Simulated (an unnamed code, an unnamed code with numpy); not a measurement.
# C (Diamond) under biaxial strain, [001] free, part 3 of 3

How do the gap, the valleys and the masses of C (Diamond) change in a film strained to its substrate, grown along [001]? The cell was relaxed beforehand at this level; its volume lies 0.5 % under that of the starting entry.

unnamed code; DFT r2SCAN, scalar-relativistic, plane waves, PAW; PAW set soft_1.

So far, gap (eV): step 4 (band edges, strain +0 %) 4.36; step 12 (strain 0.01) 3.99; step 14 (strain -0.015) 4.17; step 16 (strain 0.015) 3.82; step 18 (strain -0.02) 4.10.

## (20) Band edges, strain +2 %

File input.yaml:

```yaml
crystal:
  lattice:
    - [0.0, 1.8157473714, 1.772567545]
    - [1.8157473714, 0.0, 1.772567545]
    - [1.8157473714, 1.8157473714, 0.0]
  atoms:
    - { symbol: C, position: [0.5, 0.5, 0.5] }
    - { symbol: C, position: [0.75, 0.75, 0.75] }
kpoints:
  mp_grid: { grid: [8, 8, 8] }
hamiltonian:
  xc: r2scan
  pseudopotentials: { kind: paw, paw: { folder: soft_1 } }
scf:
  occupations: { method: gaussian, width: 0.01 }
  n_extra_bands: 8
output:
  eigenvalues: true
  eigenstates:
    kpoints:
      - [0.0, 0.358679564, 0.358679564]
      - [0.0, 0.360991445, 0.360991445]
      - [0.002311881, 0.358679564, 0.360991445]
      - [0.002256903, 0.360936467, 0.358679564]
      - [0.001634747, 0.360314311, 0.361949058]
      - [-0.001634747, 0.360314311, 0.358679564]
      - [0.001595871, 0.361910182, 0.360314311]
      - [-0.001595871, 0.358718439, 0.360314311]
      [... 151 more points cut here ...]
checkpoint:
  read: start.run
  write: ck
  compress: false
  write_wavefunctions: false
  write_every: 100000
```

The run is started by

```bash
> dft run input.yaml --threads 4 --pin off --max-ram 9216MiB --backend cpu --events-out ev --progress --plain --runs-dir out
```

Numbers of over 12 decimals in the logs are rounded to 6 here.

The program printed:

```text
[...]
Crystal: 2 atoms, lattice volume = 11.688 Å³
Basis set: ecut = 500 eV, 299 PW (Γ), exchange–correlation on 80×80×80 points (64 copies of the dense FFT grid, shifted against one another)
Bands: 12, of which v1, the nominal top of the filled ones, is band 4 counted from 1 (3 counted from 0)
Symmetry: 16 space group operations
[...]
k-points: 59 of 512
[...]
Fermi energy:    14.850696 eV
[...]
--- Band table (eV; the first three rows and the last of 59) ---
  k-point 0: bands = [-9.4867, 12.6634, 12.6634, 13.0267, 18.3721, 18.6889, 18.6889, 25.7983, ... 4 higher]
  k-point 1: bands = [-9.0446, 10.2582, 11.9788, 12.2562, 19.2945, 19.5548, 19.9360, 26.3180, ... 4 higher]
  k-point 2: bands = [-7.7339, 5.9376, 10.8149, 11.1558, 20.5705, 20.8766, 21.2244, 27.6556, ... 4 higher]
  k-point 58: bands = [-0.3271, -0.3271, 6.0841, 6.0841, 17.3560, 17.3560, 30.2867, 30.2867, ... 4 higher]
[key lines of the parts left out:]
SCF converged after 2 iterations
Free energy (F): -503.073527 eV
```

The job ended after 0.63 s (4 threads of Intel Xeon Platinum 8559C (Emerald Rapids), shared host; peak memory 0.33 GiB; 1.8 s of CPU time).

Principal masses from central differences at 0.008 and 0.03 1/Å; none where several bands meet, where no mass tensor could be fitted or where the gap at the point is too small for a parabola. Band extrema:

| band | point | k1 | k2 | k3 | valleys in the zone | degeneracy | E - E_VBM (eV) | direct gap there (eV) | m1 (m_e) | m2 (m_e) | m3 (m_e) | DOS mass of one valley (m_e) | conductivity mass (m_e) | non-parabolicity (1/eV) |
| --- | --- | --- | --- | --- | --- | --- | --- | --- | --- | --- | --- | --- | --- | --- |
| conduction | Γ-X | 0 | 0.3587 | 0.3587 | 4 | 1 | 4.236 | 10.06 | 0.275 | 0.278 | 1.58 | 0.494 | 0.381 | - |
| conduction | Γ-X | 0.3644 | 0.3644 | 0 | 2 | 1 | 3.645 | 9.894 | 0.275 | 0.275 | 1.47 | 0.481 | 0.378 | - |
| valence | Γ | 0 | 0 | 0 | 1 | 1 | 0 | 5.346 | 0.265 | 0.265 | 0.474 | 0.322 | 0.311 | - |

The gap is 3.645 eV, -715 meV against the first member of the series.

## (21) The series

This step: DFT r2SCAN, scalar-relativistic, plane waves, PAW; PAW set soft_1 (unnamed code with numpy post-processing).

In-plane strain imposed, axis 001 free. Series, by row:

| imposed strain | strain of the first free axis | strain of the second free axis | pressure (GPa) | volume (Å³/atom) | gap (eV) | VBM | CBM | electron conductivity mass (m_e) | hole conductivity mass (m_e) | next valence level below the top (eV) | next conduction valley above the bottom (eV) |
| --- | --- | --- | --- | --- | --- | --- | --- | --- | --- | --- | --- |
| -0.02 | 0.0044 | - | 17.33 | 5.442 | 4.104 | Γ | Γ-X (0,0.36,0.36) | 0.378 | - | - | 0.6256 |
| -0.015 | 0.00329 | - | 12.75 | 5.491 | 4.169 | Γ | Γ-X (0,0.36,0.36) | 0.379 | - | - | 0.4658 |
| -0.01 | 0.00217 | - | 8.34 | 5.541 | 4.234 | Γ | Γ-X (0,0.36,0.36) | 0.381 | - | - | 0.3082 |
| -0.005 | 0.00109 | - | 4.09 | 5.591 | 4.298 | Γ | Γ-X (0,0.36,0.36) | 0.379 | - | 0.0982 | 0.1531 |
| 0 | 0 | - | 0 | 5.641 | 4.36 | Γ | Γ-X (0,0.36,0.36) | 0.379 | 0.433 | - | - |
| 0.005 | -0.00109 | - | -3.93 | 5.691 | 4.175 | Γ | Γ-X (0.36,0.36,0) | 0.38 | 0.319 | 0.0953 | 0.1512 |
| 0.01 | -0.00214 | - | -7.72 | 5.742 | 3.995 | Γ | Γ-X (0.36,0.36,0) | 0.378 | 0.316 | - | 0.2996 |
| 0.015 | -0.0032 | - | -11.37 | 5.793 | 3.818 | Γ | Γ-X (0.36,0.36,0) | 0.378 | 0.313 | - | 0.4463 |
| 0.02 | -0.00426 | - | -14.87 | 5.844 | 3.645 | Γ | Γ-X (0.36,0.36,0) | 0.378 | 0.311 | - | 0.591 |

## (22) Results

- strain -2 %: gap 4.104 eV, electron conductivity mass 0.378 mₑ
- strain -1.5 %: gap 4.169 eV, electron conductivity mass 0.379 mₑ
- strain -1 %: gap 4.234 eV, electron conductivity mass 0.381 mₑ
- strain -0.5 %: gap 4.298 eV, electron conductivity mass 0.379 mₑ
- strain +0 %: gap 4.360 eV, electron conductivity mass 0.379 mₑ
- strain +0.5 %: gap 4.175 eV, electron conductivity mass 0.38 mₑ
- strain +1 %: gap 3.995 eV, electron conductivity mass 0.378 mₑ
- strain +1.5 %: gap 3.818 eV, electron conductivity mass 0.378 mₑ
- strain +2 %: gap 3.645 eV, electron conductivity mass 0.378 mₑ

**Reading.** Under compression the gap changes by -128 meV for each per cent of compression (line through 5 points, worst residual 1 meV). Under tension the gap changes by -358 meV for each per cent of tension (line through 5 points, worst residual 4 meV). At small strain the free axis responds with -0.22 times the imposed strain, which is −2C12/C11 in a cubic crystal. The strain splits the valence top: the next level lies 98 meV below it at -0.5 % and 95 meV below it at +0.5 %. Without spin–orbit coupling, spacings that are not well above its splitting, and the hole masses, are not those of the real crystal. The structure type is kept, and no dislocations or phase changes relieve the strain. Valleys keep the names that they have in the unstrained crystal. The electron mass in the table averages three directions; which valleys are lowest decides the masses in and across the plane. Masses in the series are curvatures where the edge is a single band and thermal averages where it is degenerate or crowded, so they are not all alike in kind. Semilocal functionals usually give gaps that are too small, and light masses that are too light along with them. The PAW files were made for PBE, whichever functional acts on the valence electrons.

[Launcher and loader lines and one remark on files are left out of these logs.]

[Logs are printed without paths, hosts, clocks, repeated set-up lines and the standing remarks that a program may print on its own settings, such as how far it seeks lower states.]

[Hosts, paths, dates, database ids (printed as entryN), source tags and the programs' standing remarks are cut or masked in the printed files.]
